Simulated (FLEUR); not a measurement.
## EuHCl: parallel and opposed starts

A self-consistent run ends on one state, which hangs on the start. Several orders of EuHCl are started in FLEUR and their energies compared.

Program: FLEUR MaX-R8.1. Level of theory: PBE with U = 6 eV on Eu f; all-electron FLAPW, Dirac cores, scalar-relativistic bands. Results are calculated unless marked as measured.

## (1) The structure

Symmetry: P4/nmm, No. 129, tetragonal system. Conventional cell: a = 4.019 Å, b = 4.019 Å, c = 6.930 Å, α = 90.00°, β = 90.00°, γ = 90.00°. Eu has 4 H at 2.45 Å and 6 Cl at 3.02 to 3.83 Å nearest. H has 4 Eu at 2.45 Å nearest. Nearest to Cl lie 6 Eu at 3.02 to 3.83 Å and 4 H at 3.15 Å. Farther neighbours and most contacts between anions are not listed.

Structure file:

```xyz
6
Lattice="4.0190 0.0000 0.0000 0.0000 4.0190 0.0000 0.0000 0.0000 6.9300" Properties=species:S:1:pos:R:3 pbc="T T T"
Eu    0.0000    2.0095    5.5339
Eu    2.0095    0.0000    1.3961
H     0.0000    0.0000    0.0000
H     2.0095    2.0095    0.0000
Cl    0.0000    2.0095    2.4293
Cl    2.0095    0.0000    4.5007
```

The cell comes from a database of computed structures and need not be the stable phase.

## (2) Run 1 (ferro ++)

The parallel start is the test of whether parallel moments hold. The U counters the self-interaction that shrinks the moments of a localised shell.

The file n_mmp_mat seeds the f occupations with whole cubic orbitals by Hund's first rule, so that the U acts from the first pass. inpgen writes inp.xml from crystal.txt; cutoffs, mixing, functional, smearing and local orbitals are then set in the file. The k list default-1 (kpts.xml, not shown) is a Γ-centred 6×6×6 mesh; where the ranks do not divide the number of points, some are split in two of half the weight.

File inp.xml:

```
<?xml version="1.0" encoding="UTF-8" standalone="no"?>
<fleurInput fleurInputVersion="0.39">
   <comment>
      EuHCl
   </comment>
   <calculationSetup>
      <cutoffs Kmax="3.6" Gmax="10.8" GmaxXC="10.8" numbands="0"/>
      <scfLoop itmax="130" minDistance="0.0001" maxIterBroyd="15" imix="Anderson" alpha="0.05" precondParam="0.0" spinf="2.0" sdNocoIR="T"/>
      <coreElectrons ctail="T" frcor="F" kcrel="0" coretail_lmax="0"/>
      <xcFunctional name="pbe" relativisticCorrections="F"/>
      <magnetism jspins="2"/>
      <soc l_soc="F" theta="0.0" phi="0.0" spav="F"/>
      <expertModes spex="0" secvar="F"/>
      <geometryOptimization l_f="F" forcealpha="1.0" forcemix="BFGS" epsdisp="0.00001" epsforce="0.00001"/>
      <ldaU l_linMix="F" mixParam="0.05" spinf="1.0"/>
   </calculationSetup>
   <cell>
      <bzIntegration valenceElectrons="50.0" mode="hist" fermiSmearingEnergy="0.00293995">
         <kPointListSelection listName="default-1"/>
         <xi:include xmlns:xi="http://www.w3.org/2001/XInclude" href="kpts.xml"> </xi:include>
      </bzIntegration>
      <xi:include xmlns:xi="http://www.w3.org/2001/XInclude" href="sym.xml"> </xi:include>
      <bulkLattice scale="1.0">
         <bravaisMatrix>
            <row-1>    7.5947650562788231     0.0000000000000000     0.0000000000000000</row-1>
            <row-2>    0.0000000000000000     7.5947650562788231     0.0000000000000000</row-2>
            <row-3>    0.0000000000000000     0.0000000000000000    13.0957792722781985</row-3>
         </bravaisMatrix>
      </bulkLattice>
   </cell>
   <atomSpecies>
      <species name="Europium (7.001" element="Eu" atomicNumber="63">
         <mtSphere radius="2.8" gridPoints="925" logIncrement="0.014"/>
         <atomicCutoffs lmax="10" lnonsphr="8"/>
         <electronConfig flipSpins="F">
            <coreConfig>(1s1/2) (2s1/2) (2p1/2) (2p3/2) (3s1/2) (3p1/2) (3p3/2) (4s1/2) (3d3/2) (3d5/2) (4p1/2) (4p3/2) (4d3/2) (4d5/2)</coreConfig>
            <valenceConfig>(5s1/2) (5p1/2) (5p3/2) (6s1/2) (4f5/2) (4f7/2)</valenceConfig>
            <stateOccupation state="(4f5/2)" spinUp="3.0" spinDown="0.0"/>
            <stateOccupation state="(4f7/2)" spinUp="4.0" spinDown="0.0"/>
         </electronConfig>
         <energyParameters s="6" p="6" d="5" f="4"/>
         <ldaU l="3" U="6.0" J="0.0" l_amf="F"/>
         <lo type="SCLO" l="0" n="5" eDeriv="0"/>
         <lo type="SCLO" l="1" n="5" eDeriv="0"/>
      </species>
      <species name="Hydrogen (H)" element="H" atomicNumber="1">
         <mtSphere radius="1.37" gridPoints="453" logIncrement="0.019"/>
         <atomicCutoffs lmax="6" lnonsphr="4"/>
         <electronConfig flipSpins="F">
            <coreConfig></coreConfig>
            <valenceConfig>(1s1/2)</valenceConfig>
            <stateOccupation state="(1s1/2)" spinUp="0.500000" spinDown="0.500000"/>
         </electronConfig>
         <energyParameters s="1" p="2" d="3" f="4"/>
      </species>
      <species name="Chlorine (Cl)" element="Cl" atomicNumber="17">
         <mtSphere radius="2.77" gridPoints="915" logIncrement="0.013"/>
         <atomicCutoffs lmax="10" lnonsphr="8"/>
         <electronConfig flipSpins="F">
            <coreConfig>(1s1/2) (2s1/2) (2p1/2) (2p3/2)</coreConfig>
            <valenceConfig>(3s1/2) (3p1/2) (3p3/2)</valenceConfig>
            <stateOccupation state="(3p1/2)" spinUp="0.833333" spinDown="0.833333"/>
            <stateOccupation state="(3p3/2)" spinUp="1.666667" spinDown="1.666667"/>
         </electronConfig>
         <energyParameters s="3" p="3" d="3" f="4"/>
      </species>
   </atomSpecies>
   <atomGroups>
      <atomGroup species="Europium (7.001">
         <relPos label="                   1">-1.000/4.000 1.000/4.000 -.2014565000</relPos>
         <relPos label="                   2">1.000/4.000 -1.000/4.000 .2014565000</relPos>
         <force calculate="T" relaxXYZ="TTT"/>
      </atomGroup>
      <atomGroup species="Hydrogen (H)">
         <relPos label="                   3">-1.000/4.000 -1.000/4.000 .0000000000</relPos>
         <relPos label="                   4">1.000/4.000 1.000/4.000 .0000000000</relPos>
         <force calculate="T" relaxXYZ="TTT"/>
      </atomGroup>
      <atomGroup species="Chlorine (Cl)">
         <relPos label="                   5">-1.000/4.000 1.000/4.000 .3505512700</relPos>
         <relPos label="                   6">1.000/4.000 -1.000/4.000 -.3505512700</relPos>
         <force calculate="T" relaxXYZ="TTT"/>
      </atomGroup>
   </atomGroups>
   <output dos="F" band="F" slice="F">
      <bandDOS minEnergy="-.5*Htr" maxEnergy="0.5*Htr" sigma="0.015" storeEVData="T"/>
      <plotting iplot="0" polar="F">
         <plot TwoD="T" vec1="  1.0  0.0  0.0" vec2="  0.0  1.0  0.0" vec3="  0.0  0.0  1.0" zero="  0.0  0.0  0.0" file="plot"/>
      </plotting>
      <moessbauerParams electricFieldGradient="F" isomerShift="F" coreHyperfine="F" valenceHyperfine="F"/>
   </output>
</fleurInput>
```

File crystal.txt:

```
EuHCl
&input film=F cartesian=F /
4.01897659000  0.00000000000  0.00000000000
0.00000000000  4.01897659000  0.00000000000
0.00000000000  0.00000000000  6.92998795000
1.8897261246
1.0 1.0 1.0

6
63 0.00000000000  0.50000000000  0.79854350000 : 7.001
63 0.50000000000  0.00000000000  0.20145650000 : 7.001
1 0.00000000000  0.00000000000  0.00000000000
1 0.50000000000  0.50000000000  0.00000000000
17 0.00000000000  0.50000000000  0.35055127000
17 0.50000000000  0.00000000000  0.64944873000

&kpt div1=6 div2=6 div3=6 gamma=T /
```

Started as:

```sh
$ OMP_NUM_THREADS=1 inpgen -f crystal.txt > inpgen.log  # inp.xml is then edited as shown
$ OMP_NUM_THREADS=1 mpirun -n 4 fleur_MPI > fleur.log
```

The program printed:

```text
Welcome to FLEUR        (www.flapw.de)
      MaX-Release 8.1          (www.max-centre.eu)

 ========== k-point set info ==========
 Selected k-point list: default-1
 k-point list type: mesh
 6 x 6 x 6
 Number of k points: 40

 ------------Calculation Setup---------------------------
 Number of MPI-tasks      :            4
 Number of PE/node        :            4
 Number of OMP-threads    :            1
 k-points in parallel     :            4
 pe's per k-point         :            1
 No of k-point loops      :           10
 Eigenvalue solver        :       lapack
 Number of basis functions:          647
 Approximate size of matrices (H+S) per k-point:         0.006 GB
 --------------------------------------------------------
Nuclear radius smaller than smallest radial mesh point for atom type 2 -- skipping its core isomer shift
 Iteration:     1   Distance:       7.88051164 me/bohr^3
Nuclear radius smaller than smallest radial mesh point for atom type 2 -- skipping its core isomer shift
 Iteration:     2   Distance:       7.18351595 me/bohr^3
Nuclear radius smaller than smallest radial mesh point for atom type 2 -- skipping its core isomer shift
 Iteration:     3   Distance:       3.44742512 me/bohr^3
Nuclear radius smaller than smallest radial mesh point for atom type 2 -- skipping its core isomer shift
 Iteration:     4   Distance:       2.09839691 me/bohr^3
Nuclear radius smaller than smallest radial mesh point for atom type 2 -- skipping its core isomer shift
 Iteration:     5   Distance:       1.06907705 me/bohr^3
Nuclear radius smaller than smallest radial mesh point for atom type 2 -- skipping its core isomer shift
 Iteration:     6   Distance:       0.44650394 me/bohr^3
Nuclear radius smaller than smallest radial mesh point for atom type 2 -- skipping its core isomer shift
 Iteration:     7   Distance:       0.33163233 me/bohr^3
Nuclear radius smaller than smallest radial mesh point for atom type 2 -- skipping its core isomer shift
 Iteration:     8   Distance:       0.07373255 me/bohr^3
Nuclear radius smaller than smallest radial mesh point for atom type 2 -- skipping its core isomer shift
 Iteration:     9   Distance:       0.04562801 me/bohr^3
Nuclear radius smaller than smallest radial mesh point for atom type 2 -- skipping its core isomer shift
 Iteration:    10   Distance:       0.01307018 me/bohr^3
Nuclear radius smaller than smallest radial mesh point for atom type 2 -- skipping its core isomer shift
 Iteration:    11   Distance:       0.00965794 me/bohr^3
Nuclear radius smaller than smallest radial mesh point for atom type 2 -- skipping its core isomer shift
 Iteration:    12   Distance:       0.00428744 me/bohr^3
Nuclear radius smaller than smallest radial mesh point for atom type 2 -- skipping its core isomer shift
 Iteration:    13   Distance:       0.00186643 me/bohr^3
Nuclear radius smaller than smallest radial mesh point for atom type 2 -- skipping its core isomer shift
 Iteration:    14   Distance:       0.00078250 me/bohr^3
Nuclear radius smaller than smallest radial mesh point for atom type 2 -- skipping its core isomer shift
 Iteration:    15   Distance:       0.00078678 me/bohr^3
Nuclear radius smaller than smallest radial mesh point for atom type 2 -- skipping its core isomer shift
 Iteration:    16   Distance:       0.00072148 me/bohr^3
Nuclear radius smaller than smallest radial mesh point for atom type 2 -- skipping its core isomer shift
 Iteration:    17   Distance:       0.00024744 me/bohr^3
Nuclear radius smaller than smallest radial mesh point for atom type 2 -- skipping its core isomer shift
 Iteration:    18   Distance:       0.00010356 me/bohr^3
Nuclear radius smaller than smallest radial mesh point for atom type 2 -- skipping its core isomer shift
 Iteration:    19   Distance:       0.00004185 me/bohr^3

 ********************************************************************
 Run finished successfully
 Stop message:
   all done
 ********************************************************************

--- out.xml (last complete iteration) ---
<iteration numberForCurrentRun="   19" overallNumber="   19">
         [... left out ...]
         <bandgap value="2.1525152088" units="eV"/>
         <sumValenceSingleParticleEnergies value="-7.5694312937" units="Htr"/>
         <FermiEnergy value="0.1928549716" units="Htr"/>
         <valenceDensity>
            <mtCharges spin="1">
               <mtCharge atomType="1" total="11.0429148" s="1.0367492" p="2.9321662" d="0.1697669" f="6.9010883"/>
               <mtCharge atomType="2" total="0.3750773" s="0.3704880" p="0.0038501" d="0.0006368" f="0.0000905"/>
               <mtCharge atomType="3" total="3.4506476" s="0.9541328" p="2.4629377" d="0.0249019" f="0.0059130"/>
            </mtCharges>
            <mtCharges spin="2">
               <mtCharge atomType="1" total="4.0953773" s="1.0299545" p="2.9043972" d="0.1388576" f="0.0189457"/>
               <mtCharge atomType="2" total="0.3934238" s="0.3903988" p="0.0025363" d="0.0004262" f="0.0000562"/>
               <mtCharge atomType="3" total="3.4672536" s="0.9551403" p="2.4891996" d="0.0171339" f="0.0041472"/>
            </mtCharges>
            <spinDependentCharge spin="1" total="32.0000000" interstitial="2.2627207" mtSpheres="29.7372793"/>
            <spinDependentCharge spin="2" total="18.0000000" interstitial="2.0878907" mtSpheres="15.9121093"/>
            <totalCharge value="50.0000000000"/>
         </valenceDensity>
         [... left out ...]
         <allElectronCharges>
            <spinDependentCharge spin="1" total="88.0000000" interstitial="2.2627386" mtSpheres="85.7372614"/>
            <spinDependentCharge spin="2" total="74.0000000" interstitial="2.0879126" mtSpheres="71.9120874"/>
            <totalCharge value="161.9999999751"/>
         </allElectronCharges>
         <magneticMomentsInMTSpheres units="muBohr">
            <globalMagMoment atomType="1" vec="0.00000   0.00000   6.94754"/>
            <localMagMoment atomType="1" vec="0.00000   0.00000   6.94754"/>
            <globalMagMoment atomType="2" vec="0.00000   0.00000  -0.01835"/>
            <localMagMoment atomType="2" vec="0.00000   0.00000  -0.01835"/>
            <globalMagMoment atomType="3" vec="0.00000   0.00000  -0.01661"/>
            <localMagMoment atomType="3" vec="0.00000   0.00000  -0.01661"/>
         </magneticMomentsInMTSpheres>
         <moessbauerParams unitsHFF="kG" unitsIS="e/bohr^3" unitsEFG="Htr/bohr^2">
         </moessbauerParams>
         <totalEnergy value="   -22629.4524598215" units="Htr">
            <sumOfEigenvalues value="   -13870.8268816327">
               <coreElectrons value="-13863.2574503390"/>
               <valenceElectrons value="-7.5694312937"/>
            </sumOfEigenvalues>
            <densityCoulombPotentialIntegral value="-37690.0180278740"/>
            <densityEffectivePotentialIntegral value="-38401.1929231519"/>
            <chargeDenXCDenIntegral value="-544.7446523503"/>
            <FockExchangeEnergyValence value="0.0000000000"/>
            <FockExchangeEnergyCore value="0.0000000000"/>
            <atomTypeDependentContributions atomType="1">
               <electronNucleiInteractionDifferentMTs value="26608.4037930007"/>
               <MadelungTerm value="-53.5781907095"/>
            </atomTypeDependentContributions>
            <atomTypeDependentContributions atomType="2">
               <electronNucleiInteractionDifferentMTs value="1.0837512309"/>
               <MadelungTerm value="-0.4503776335"/>
            </atomTypeDependentContributions>
            <atomTypeDependentContributions atomType="3">
               <electronNucleiInteractionDifferentMTs value="1102.6329631303"/>
               <MadelungTerm value="-5.4159421686"/>
            </atomTypeDependentContributions>
            <dftUCorrection value="-1.5001828202"/>
            <tkbTimesEntropy value="0.0000000000"/>
            <freeEnergy value="-22629.4524598215"/>
            <extrapolationTo0K value="-22629.4524598215"/>
         </totalEnergy>
         <ldaUDensityMatrix>
            <densityMatrixFor spin="1" atomType="1" uIndex="1" l="3" U="6.00000000" J="0.00000000">
               (+0.98531,+0.00000) (+0.00000,+0.00000) (+0.00000,+0.00000) (+0.00000,+0.00000) (-0.00202,+0.00000) (+0.00000,+0.00000) (+0.00000,+0.00000)
               (+0.00000,+0.00000) (+0.98549,+0.00000) (+0.00000,+0.00000) (+0.00000,+0.00000) (+0.00000,+0.00000) (+0.00152,+0.00000) (+0.00000,+0.00000)
               (+0.00000,+0.00000) (+0.00000,+0.00000) (+0.98521,+0.00000) (+0.00000,+0.00000) (+0.00000,+0.00000) (+0.00000,+0.00000) (-0.00202,+0.00000)
               (+0.00000,+0.00000) (+0.00000,+0.00000) (+0.00000,+0.00000) (+0.98908,+0.00000) (+0.00000,+0.00000) (+0.00000,+0.00000) (+0.00000,+0.00000)
               (-0.00202,+0.00000) (+0.00000,+0.00000) (+0.00000,+0.00000) (+0.00000,+0.00000) (+0.98521,+0.00000) (+0.00000,+0.00000) (+0.00000,+0.00000)
               (+0.00000,+0.00000) (+0.00152,+0.00000) (+0.00000,+0.00000) (+0.00000,+0.00000) (+0.00000,+0.00000) (+0.98549,+0.00000) (+0.00000,+0.00000)
               (+0.00000,+0.00000) (+0.00000,+0.00000) (-0.00202,+0.00000) (+0.00000,+0.00000) (+0.00000,+0.00000) (+0.00000,+0.00000) (+0.98531,+0.00000)
            </densityMatrixFor>
            <densityMatrixFor spin="2" atomType="1" uIndex="1" l="3" U="6.00000000" J="0.00000000">
               (+0.00266,+0.00000) (+0.00000,+0.00000) (+0.00000,+0.00000) (+0.00000,+0.00000) (-0.00119,+0.00000) (+0.00000,+0.00000) (+0.00000,+0.00000)
               (+0.00000,+0.00000) (+0.00357,+0.00000) (+0.00000,+0.00000) (+0.00000,+0.00000) (+0.00000,+0.00000) (+0.00131,+0.00000) (+0.00000,+0.00000)
               (+0.00000,+0.00000) (+0.00000,+0.00000) (+0.00124,+0.00000) (+0.00000,+0.00000) (+0.00000,+0.00000) (+0.00000,+0.00000) (-0.00119,+0.00000)
               (+0.00000,+0.00000) (+0.00000,+0.00000) (+0.00000,+0.00000) (+0.00399,+0.00000) (+0.00000,+0.00000) (+0.00000,+0.00000) (+0.00000,+0.00000)
               (-0.00119,+0.00000) (+0.00000,+0.00000) (+0.00000,+0.00000) (+0.00000,+0.00000) (+0.00124,+0.00000) (+0.00000,+0.00000) (+0.00000,+0.00000)
               (+0.00000,+0.00000) (+0.00131,+0.00000) (+0.00000,+0.00000) (+0.00000,+0.00000) (+0.00000,+0.00000) (+0.00357,+0.00000) (+0.00000,+0.00000)
               (+0.00000,+0.00000) (+0.00000,+0.00000) (-0.00119,+0.00000) (+0.00000,+0.00000) (+0.00000,+0.00000) (+0.00000,+0.00000) (+0.00266,+0.00000)
            </densityMatrixFor>
         </ldaUDensityMatrix>
         <ldaUDensityMatrixConvergence>
            <distance spin="1" distance="0.000000"/>
            <distance spin="2" distance="0.000000"/>
         </ldaUDensityMatrixConvergence>
         <densityConvergence units="me/bohr^3">
            <chargeDensity spin="1" distance="0.0000224510"/>
            <chargeDensity spin="2" distance="0.0000352666"/>
            <overallChargeDensity distance="0.0000417638"/>
            <spinDensity distance="0.0000418491"/>
         </densityConvergence>
      </iteration>
```

The job ended after 58 s (4 MPI ranks of Intel Xeon Platinum 8488C (Sapphire Rapids), shared host; peak memory 0.39 GiB; 3.8 min of CPU time).

Spin moment in the muffin-tin sphere by atom:

| atom | spin moment in the muffin-tin sphere (μB) |
| --- | --- |
| Eu1 | 6.95 |
| Eu2 | 6.95 |
| H3 | -0.02 |
| H4 | -0.02 |
| Cl5 | -0.02 |
| Cl6 | -0.02 |

Read from the output:

```
free energy                                                       : -615778.7714 eV
program's band gap on this mesh (in a metal only a level spacing) : 2.153 eV
magnetization                                                     : 14 μB
final state                                                       : ferromagnetic
```

After 19 cycles the largest moment stands at 6.95 μB.

(Part 1 of 3 ends here.)

[Logs and program files are shortened in this print: banners, set-up blocks, solver, clock and traceback lines can be left out without a mark of their own.]

[Logs are printed without paths, hosts, clocks, repeated set-up lines and the standing remarks that a program may print on its own settings, such as how far it seeks lower states.]

[Hosts, paths, dates, database ids (printed as entryN), source tags and the programs' standing remarks are cut or masked in the printed files.]

[Where a cell is said to come from a database of computed structures, the database is the Materials Project.]
